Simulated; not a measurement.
# P_F in MgF2 (P4_2/mnm), charge −1, part 2 of 2

Wanted: the geometry of P_F at charge −1 in MgF2 (P4_2/mnm), and the states that it brings. We take a cell of 72 host atoms with 1 F taken out and 1 P put in.

Plane-wave PAW DFT, PBEsol; relaxation and single points of a defect supercell at fixed charge in a uniform background.

So far: The structure; Geometry, PBEsol.

## (3) Single point

Level of this step: plane-wave PAW DFT, PBEsol; single point of a charged defect supercell on the structure relaxed with PBEsol; PAW set soft_1.

Defect states can disperse in a cell of this size, so the energy is taken again at a 2×2×2 shifted mesh, on the relaxed structure. This run also reports how far each state near the gap is spread, and the spin density at the nuclei.

The sampling is now a 2×2×2 shifted mesh.

Contents of qm1_M1.point/input.yaml:

```yaml
crystal:
  checkpoint: "../qm1_M1.relax.run"
  host: checkpoint
total_charge: -1
basis:
  ecutwfc: 420
  xc_grid: 2
hamiltonian:
  xc: pbesol
  pseudopotentials: { kind: paw, paw: { folder: soft_1 }, xc_functional: pbe }
kpoints:
  mp_grid: { grid: [2, 2, 2], shift: [0.5, 0.5, 0.5] }
magnetization:
  spin_polarized: true
  initial_magnetization: 1
  spin_locking: { lock_magnetization: hard }
scf:
  occupations: { method: fermi_dirac, width: 0.01 }
  max_iter: 60
output:
  forces: true
  eigenvalues: true
  charged_corrections:
    epsilon: [2.03, 2.03, 2.06]
    static_epsilon: [5.73, 5.73, 4.84]
    defect_position: [0.401731, 0.598269, 0.5]
  eigenstates: { localisation: true }
  populations: true
  efg: {}
  band_densities: [{ bands: [v1, v1] }, { bands: [c1, c1] }]
  write_density: true
  write_potential: true
  volumetric_format: npy
checkpoint:
  read: "../qm1_M1.relax.run"
  write: "../qm1_M1.point.run"
  compress: false
  write_wavefunctions: false
  write_every: 100000
```

Launch:

```bash
$ dft run input.yaml --threads 4 --pin off --max-ram 15073MiB --backend cpu --events-out ev --progress --plain --runs-dir out
```

Numbers of over 12 decimals in the logs are rounded to 6 here.

The program printed:

```text
[...]
crystal.checkpoint: the structure is that of <dir>, a `relax` run, at its step 10: its result, under pbesol at a charge of -1 e; 72 atoms read, 0 with a starting moment; crystal.structure_sha256 for this input is
[...]
Crystal: 72 atoms, lattice volume = 791.292 Å³
Basis set: ecut = 420 eV, 15483 PW (Γ), exchange–correlation on 128×128×128 points (8 copies of the dense FFT grid, shifted against one another)
Bands: 360, of which v1, the nominal top of the filled ones, is band 288 counted from 1 (287 counted from 0)
Symmetry: 1 space group operations
[...]
k-points: 4 of 8 (time reversal used)
[...]
Starting moments: Σ|m| = 1 μB on 72 of 72 sites; this step starts from the density that it was given
[...]
SCF iter   6: F=-84356.234567 eV  HF=-84356.234567 eV  |F-HF|=2.33e-10  |Δ(HF+E_count)|=   3.39e-9  Δρ=2.89e-7 (↑2.85e-7 ↓2.89e-7)  dr2=2.01e-9  dr2_m=4.00e-11  M=1.000 μB ∫|m|=1.073 μB  ethr=2.21e-12  ⟨swp⟩=7.0  Hψ=14018  notcnv=0
SCF 1 converged in 6 iterations: F = -84356.234567 eV  dr2 = 2.01e-9
[...]
SCF converged after 6 iterations
Stability checked in part: among states of this total moment the steps that led to this state did not find it unstable. No probe was made; neither looks for a lower state of another moment (fixed_total_moment; see scf.lower_state_search)
Magnetization: 1.0000 μB (288.0000 up, 287.0000 down)
Absolute magnetization: 1.0745 μB (∫|ρ↑−ρ↓|, with the PAW one-centre terms)
[...]
Per-site moments (μB) at R_I (Å): [(0.000133364, 0.807461), (-2.2550620313123208e-6, 0.801794), (1.6018020635675797e-5, 0.822188), [... 69 left out ...]
Free energy (F): -84356.234567 eV
[...]
Internal energy: -84356.234567 eV  (E = F + TS)
E sigma→0 (E₀):  -84356.234567 eV
Fermi energy:    7.545299 (↑ 8.408761, ↓ 7.545299) eV
[...]
--- Forces (eV/Å), atoms counted from 1 ---
  atom   1  Mg     0.00134609     0.00231249     0.00169062
  atom   2  Mg     0.00402522    -0.00370274     0.00073866
  [... 6 atoms left out ...]
  atom   9  F     -0.00019253    -0.00176211    -0.00051371
  [... 5 atoms left out ...]
  atom  15  F      0.00099676    -0.00383650     0.00287215
  [... 9 atoms left out ...]
  atom  25  Mg     0.00606144    -0.01235347     0.00578256
  [... 2 atoms left out ...]
  atom  28  P      0.01103002    -0.01008145    -0.00345079
  atom  29  F     -0.00259246    -0.00030118    -0.00079590
  [... 18 atoms left out ...]
  atom  48  F     -0.00022081     0.00231683     0.00022541
  [... 13 atoms left out ...]
  atom  62  Mg    -0.00625523     0.00969946     0.00902730
  [... 2 atoms left out ...]
  atom  65  F      0.00535526    -0.00131310    -0.00075063
  [... 2 atoms left out ...]
  atom  68  Mg    -0.00972539     0.00376048    -0.01182296
  [... 2 atoms left out ...]
  atom  71  F     -0.00000772    -0.00043160     0.00147449
  [... 1 atom left out ...]
  max |Σ_I F_I| component: 2.81e-6 eV/Å
--- PAW observables at the nuclei: V_zz in 10²¹ V/m², potentials from the cell's mean, atoms counted from 1 ---
  [... 16 lines on atoms farther from the defect left out ...]
  atom   9  F  V_zz =    -4.893398   η = 0.2694   by run symmetry: allowed
            electrostatic potential = -735.804525 V   contact ρ = 3114.967094 e/Å³   contact ρ_s (e/Å³): all electrons +0.144355, valence +0.164758
  [... 10 lines on atoms farther from the defect left out ...]
  atom  15  F  V_zz =    -4.895296   η = 0.2754   by run symmetry: allowed
[...]
atom  25  Mg V_zz =    -4.124097   η = 0.2539   by run symmetry: allowed
[...]
atom  28  P  V_zz =   +21.359887   η = 0.0572   by run symmetry: allowed
[...]
atom  29  F  V_zz =    -5.420376   η = 0.3604   by run symmetry: allowed
[...]
atom  48  F  V_zz =    -4.116357   η = 0.4364   by run symmetry: allowed
[...]
atom  62  Mg V_zz =    -2.447084   η = 0.2822   by run symmetry: allowed
[...]
atom  65  F  V_zz =    -4.836845   η = 0.2835   by run symmetry: allowed
[...]
atom  68  Mg V_zz =    -2.466366   η = 0.2800   by run symmetry: allowed
[...]
atom  71  F  V_zz =    -4.840049   η = 0.2886   by run symmetry: allowed
[...]
F Makov-Payne    = n/a  (the rows are of the electrons' constant alone; dft place-levels tells what screens the charge)
[...]
--- Band table (eV; the first three rows and the last of 8) ---
[...]
[... further k-points left out ...]
--- Löwdin populations: 72 sites ---
  site symbol       q [e]    m [muB]
     0     Mg      8.3475     0.0004
     1     Mg      8.3461    -0.0000
  [... 6 atoms left out ...]
     8      F      7.7766     0.0056
  [... 5 atoms left out ...]
    14      F      7.7764     0.0058
  [... 9 atoms left out ...]
    24     Mg      8.4298    -0.0040
  [... 2 atoms left out ...]
    27      P      6.3153     0.9194
    28      F      7.7758     0.0044
  [... 18 atoms left out ...]
    47      F      7.7823     0.0011
  [... 13 atoms left out ...]
    61     Mg      8.4274    -0.0042
  [... 2 atoms left out ...]
    64      F      7.7748     0.0084
  [... 2 atoms left out ...]
    67     Mg      8.4271    -0.0041
  [... 2 atoms left out ...]
    70      F      7.7747     0.0084
  [... 1 atom left out ...]
  spilling = 0.004407 (of n_electrons = 575.000000)
--- Band densities, each state counted as filled ---
  window                                       electrons  max residual (eV)  cut levels
  bands: [v1, v1]                    1.000000 + 1.000000             4.0e-4           0
  bands: [c1, c1]                    1.000000 + 1.000000             1.8e-4           0
```

It took 3.6 min on 4 threads of Arm Neoverse V1, shared host; peak memory 5.3 GiB; 14 min of CPU time.

Under PBEsol at a 2×2×2 shifted mesh the largest force component on this structure is 0.01 eV/Å.

From eigenstates.tsv, first k-point; energies on the run's zero. The participation number counts the atoms that a state is spread over, of 72; bands count from 0.

| spin | band | energy (eV) | occupation | participation | largest share on | share |
| --- | --- | --- | --- | --- | --- | --- |
| down | 281 | 2.073 | 1.00 | 18.3 | F29 | 0.13 |
| down | 282 | 2.114 | 1.00 | 14.3 | F33 | 0.21 |
| down | 283 | 2.141 | 1.00 | 8.7 | F27 | 0.29 |
| down | 284 | 2.265 | 1.00 | 23.0 | F33 | 0.08 |
| down | 285 | 6.577 | 1.00 | 3.0 | P28 | 0.56 |
| down | 286 | 7.117 | 1.00 | 2.6 | P28 | 0.61 |
| down | 287 | 7.971 | 0.00 | 2.4 | P28 | 0.64 |
| down | 288 | 9.987 | 0.00 | 67.8 | P28 | 0.03 |
| down | 289 | 11.143 | 0.00 | 55.0 | F60 | 0.04 |
| down | 290 | 11.216 | 0.00 | 58.8 | F57 | 0.03 |
| down | 291 | 11.287 | 0.00 | 62.0 | F6 | 0.03 |
| up | 282 | 2.097 | 1.00 | 18.7 | F33 | 0.16 |
| up | 283 | 2.126 | 1.00 | 10.6 | F27 | 0.23 |
| up | 284 | 2.256 | 1.00 | 22.6 | F23 | 0.08 |
| up | 285 | 6.329 | 1.00 | 2.9 | P28 | 0.56 |
| up | 286 | 6.672 | 1.00 | 2.1 | P28 | 0.68 |
| up | 287 | 6.868 | 1.00 | 2.5 | P28 | 0.62 |
| up | 288 | 9.957 | 0.00 | 68.7 | F5 | 0.02 |
| up | 289 | 11.125 | 0.00 | 55.3 | F60 | 0.04 |
| up | 290 | 11.205 | 0.00 | 59.3 | F5 | 0.03 |
| up | 291 | 11.269 | 0.00 | 62.4 | F6 | 0.03 |
| up | 292 | 12.068 | 0.00 | 53.5 | F60 | 0.04 |

Under PBEsol at the first k-point of a 2×2×2 shifted mesh, the highest filled state is spin down, spread over 3 of 72 atoms, and the lowest empty one, 0.85 eV above it, is spin down, spread over 2 of 72 atoms.

Löwdin populations of the atoms near the centre, and their excess over far atoms of the same element, which can also hold differences between inequivalent host sites (the log counts sites from 0):

| atom | distance from the centre (Å) | electrons | excess |
| --- | --- | --- | --- |
| P28 | 0.29 | 6.315 | - |
| Mg62 | 2.20 | 8.427 | 0.080 |
| Mg68 | 2.21 | 8.427 | 0.080 |
| Mg25 | 2.39 | 8.430 | 0.083 |
| F48 | 2.76 | 7.782 | 0.004 |
| F9 | 2.93 | 7.777 | -0.001 |
| F15 | 2.93 | 7.776 | -0.002 |
| F65 | 3.04 | 7.775 | -0.003 |

The largest moments in the atoms' spheres: P28 0.34, F66 0.02, F65 0.01, F71 0.01, F15 0.01, F9 0.01 μB.

Isotropic hyperfine couplings from the contact spin densities (Fermi contact term with core polarisation, no dipolar part), the largest:

| atom | isotope | distance from the centre (Å) | contact spin density (e/Å³) | A (MHz) |
| --- | --- | --- | --- | --- |
| F66 | 19F | 3.33 | 0.327 | 203.7 |
| F65 | 19F | 3.04 | 0.173 | 108.0 |
| F71 | 19F | 3.04 | 0.170 | 106.2 |
| F15 | 19F | 2.93 | 0.150 | 93.3 |
| F9 | 19F | 2.93 | 0.144 | 90.0 |
| F12 | 19F | 3.32 | 0.0923 | 57.5 |
| F35 | 19F | 3.07 | 0.0707 | 44.0 |
| F29 | 19F | 3.07 | 0.0672 | 41.9 |
| P28 | 31P | 0.29 | 0.139 | 37.3 |
| F34 | 19F | 3.15 | -0.0316 | -19.7 |

Spin density in the ab plane at fractional z = 0.500, through the centre, with atoms of Mg and F and P within 0.45 Å of it.

Values in e/Å³, 13 rows by 16 columns, each cell a mean:
```
0.00 0.00 0.00 0.00 0.00 0.00 0.00 0.00 0.00 0.01 0.01 0.00 0.00 0.00 0.00 0.00
0.00 0.00 0.00 0.00 0.00 0.00 0.00 0.00 0.01 0.05 0.01 0.00 0.00 0.00 0.00 0.00
0.00 0.00 0.00 0.00 0.00 0.00 0.02 0.03 0.02 0.00 0.00 0.00 0.00 0.00 0.00 0.00
0.00 0.00 0.00 0.00 0.00 0.00 0.09 0.18 0.10 0.03 0.01 0.00 0.00 0.00 0.00 0.00
0.00 0.00 0.00 0.01 0.04 0.07 0.04 0.16 0.12 0.03 0.01 0.00 0.00 0.00 0.00 0.00
0.00 0.00 0.00 0.02 0.07 0.19 0.14 0.01 0.01 0.01 0.00 0.00 0.00 0.00 0.00 0.00
0.00 0.00 0.00 0.01 0.03 0.07 0.07 0.02 0.00 0.00 0.00 0.00 0.00 0.00 0.00 0.00
0.00 0.01 0.01 0.00 0.01 0.01 0.01 0.00 0.00 0.00 0.00 0.00 0.00 0.00 0.00 0.00
0.00 0.00 0.00 0.00 0.00 0.00 0.00 0.00 0.00 0.00 0.00 0.00 0.00 0.00 0.00 0.00
0.00 0.00 0.00 0.00 0.00 0.00 0.00 0.00 0.00 0.00 0.00 0.00 0.00 0.00 0.00 0.00
0.00 0.00 0.00 0.00 0.00 0.00 0.00 0.00 0.00 0.00 0.00 0.00 0.00 0.00 0.00 0.00
0.00 0.00 0.00 0.00 0.00 0.00 0.00 0.00 0.00 0.00 0.00 0.00 0.00 0.00 0.00 0.00
0.00 0.00 0.00 0.00 0.00 0.00 0.00 0.00 0.00 0.00 0.00 0.00 0.00 0.00 0.00 0.00
```
Columns run along a (9.3 Å), rows up along b (9.3 Å). Atoms in or near the plane, at fractional coordinates: Mg at (0.25, 0.25), F at (0.41, 0.10), F at (0.10, 0.40), Mg at (0.22, 0.78), P at (0.41, 0.63), F at (0.08, 0.92), Mg at (0.75, 0.24), F at (0.90, 0.10), F at (0.61, 0.38), Mg at (0.74, 0.74), F at (0.90, 0.60), F at (0.60, 0.90).

Electrostatic potential energy in the ab plane at fractional z = 0.500, through the centre, with atoms of Mg and F and P within 0.45 Å of it. With pseudopotentials it is smooth inside the atoms' cores, unlike the true potential.

Ten even steps from '_' (-60 eV) to '@' (11 eV), each cell a mean:
```
%%++==##@@@@@@@@@@@@@@@@@@@@%%**##@@@@@@@@@@@@@@@@@@
**--::==%%@@@@@@@@@@@@@@@@@@++::--##@@@@@@@@@@@@@@@@
##==--++%%%%%%@@@@@@@@@@@@@@==::--**@@@@@@@@@@@@@@@@
@@%%##%%**--==##@@@@@@@@@@@@%%++**%%%%%%%%@@@@@@@@@@
@@@@@@%%--____--%%@@@@@@@@@@@@@@@@%%++::==##@@@@@@@@
@@@@@@##::____--%%@@@@@@@@@@@@@@@@**..____++%%@@@@@@
@@@@@@%%**--==##%%%%####%%@@@@@@%%**..____**%%@@@@@@
@@@@@@@@%%%%%%%%%%++----++%%@@@@@@%%++--++%%%%%%%%@@
@@@@@@@@@@@@@@@@##--::::==%%@@@@@@@@%%%%%%%%++--==%%
@@@@@@@@@@@@@@@@##==::--++%%@@@@@@@@@@@@@@%%==::--##
@@@@@@@@@@@@@@@@@@##++**%%@@@@@@@@@@@@@@@@@@**==++%%
@@@@@@@@@@@@@@@@@@@@@@@@@@@@@@@@@@@@@@@@@@@@@@%%%%@@
@@%%**##@@@@@@@@@@@@@@@@@@@@@@%%@@@@@@@@@@@@@@@@@@@@
@@++----**@@@@@@@@@@@@@@@@@@##====##@@@@@@@@@@@@@@@@
@@++----**@@@@@@@@@@@@@@@@@@**::::++@@@@@@@@@@@@@@@@
@@%%****%%%%####%%@@@@@@@@@@##====**%%%%%%%%@@@@@@@@
@@@@@@@@%%==..::**%%@@@@@@@@@@%%%%%%**----##%%@@@@@@
@@@@@@@@##..____--%%@@@@@@@@@@@@@@##::____==%%@@@@@@
@@@@@@@@%%--____==%%@@@@@@@@@@@@@@##::____==%%@@@@@@
@@@@@@@@%%##++**%%%%##%%@@@@@@@@@@%%**====##%%##%%@@
@@@@@@@@@@@@%%@@%%++--==##@@@@@@@@@@@@%%%%%%++--==%%
@@@@@@@@@@@@@@@@@@++::::**@@@@@@@@@@@@@@@@%%==::--##
@@@@@@@@@@@@@@@@@@##==++%%@@@@@@@@@@@@@@@@@@**==++%%
@@@@@@@@@@@@@@@@@@@@@@@@@@@@@@@@@@@@@@@@@@@@@@@@@@@@
```
Columns run along a (9.3 Å; values clipped at the 3rd and 97th percentile), rows up along b (9.3 Å). Atoms in or near the plane, at fractional coordinates: Mg at (0.25, 0.25), F at (0.41, 0.10), F at (0.10, 0.40), Mg at (0.22, 0.78), P at (0.41, 0.63), F at (0.08, 0.92), Mg at (0.75, 0.24), F at (0.90, 0.10), F at (0.61, 0.38), Mg at (0.74, 0.74), F at (0.90, 0.60), F at (0.60, 0.90).

Valence density in the ab plane at fractional z = 0.500, through the centre, with atoms of Mg and F and P within 0.45 Å of it. It is the smooth field of the valence electrons, not physical close to the nuclei.

Ten steps, logarithmic in the rise over the least value, from '0' (0 e/Å³) to '9' (22 e/Å³), each cell a mean:
```
35642000000001344200000001
48863000000002687410000001
47763100000003687410000001
23432541000001455310000000
01115995100000122146410000
00016995111100000279830000
00002552222211000279831100
00000011232221100035412331
10000001221122100000125763
10000001221232100000036874
10000000122322100000025763
11110000011211100000012331
13553100000111233100000000
25875100000001466410000000
26875200000002588620000000
13553111000001477521000000
01121477300000233236520000
00001699500000001169950000
00000588411100000169941110
00000132134320000024423432
10000000257741000000136774
10000000268852000000036874
10000000146531000000024653
12210000012211111000001221
```
Columns run along a (9.3 Å), rows up along b (9.3 Å). Atoms in or near the plane, at fractional coordinates: Mg at (0.25, 0.25), F at (0.41, 0.10), F at (0.10, 0.40), Mg at (0.22, 0.78), P at (0.41, 0.63), F at (0.08, 0.92), Mg at (0.75, 0.24), F at (0.90, 0.10), F at (0.61, 0.38), Mg at (0.74, 0.74), F at (0.90, 0.60), F at (0.60, 0.90).

From the caveats of place-levels on the PBEsol run of this state at a 2×2×2 shifted mesh, each cut to its opening words:

- charge −1 (1 μB): its displacements don't fall off away from the defect: farther atoms stand 0.053 Å off the host's places

## (4) Outcome

```
charge                                                                 : −1
total moment                                                           : 1.00 μB, locked in the input
energy gained in the first finished relaxation of this state as set up : 4.25 eV, from the randomly displaced start
largest displacement from the ideal sites                              : 0.43 Å
neighbours of P28                                                      : Mg 2.25, Mg 2.32, Mg 2.32, F 2.93, F 2.97, F 2.97, F 2.98, F 2.98 Å
correction by place-levels, image charge and alignment (PBEsol)        : 0.21 eV
move of P28 off its site                                               : 0.29 Å
highest filled state at the first k-point                              : spin down, spread over 3 of 72 atoms
lowest empty state at the first k-point                                : 0.85 eV above it, spin down, spread over 2 of 72 atoms
largest contact hyperfine coupling                                     : 204 MHz (19F, F66)
```

What this shows: At charge −1 the cell relaxes by 4.25 eV from its start (a figure that depends in part on that start) in its first finished relaxation; after the last one (PBEsol) atoms stand up to 0.43 Å from the ideal sites; at the first k-point the highest filled state is spread over 3 of 72 atoms and the lowest empty one lies 0.85 eV above it. place-levels (PBEsol) holds charge −1 at 1 μB, and puts (0/−1) at 4.95 eV and (−1/−2) at 5.67 eV above the valence top, with a gap of 6.89 eV. The energy fell by 4.249 eV from the randomly displaced start; against the sites as typed, F33 ends farthest off, by 0.43 Å, once the mean shift is taken out. Against a neutral run at the same places, place-levels reads the difference in charge as narrow (1.09 Å where it is widest against the cell, wide from 1.61 Å); the carrier so read can be that of either run. What this leaves open: PBEsol makes the gap too small and tends to spread out bound carriers.

[Logs are printed without paths, hosts, clocks, repeated set-up lines and the standing remarks that a program may print on its own settings, such as how far it seeks lower states.]

[Hosts, paths, dates, database ids (printed as entryN), source tags and the programs' standing remarks are cut or masked in the printed files.]

[A defect's name tells the site on which it was built; relaxed atoms can leave that site.]

[For some hosts the program warned that the k-mesh of the response run may be too coarse for force constants and the static dielectric constant; such warnings are not shown here.]
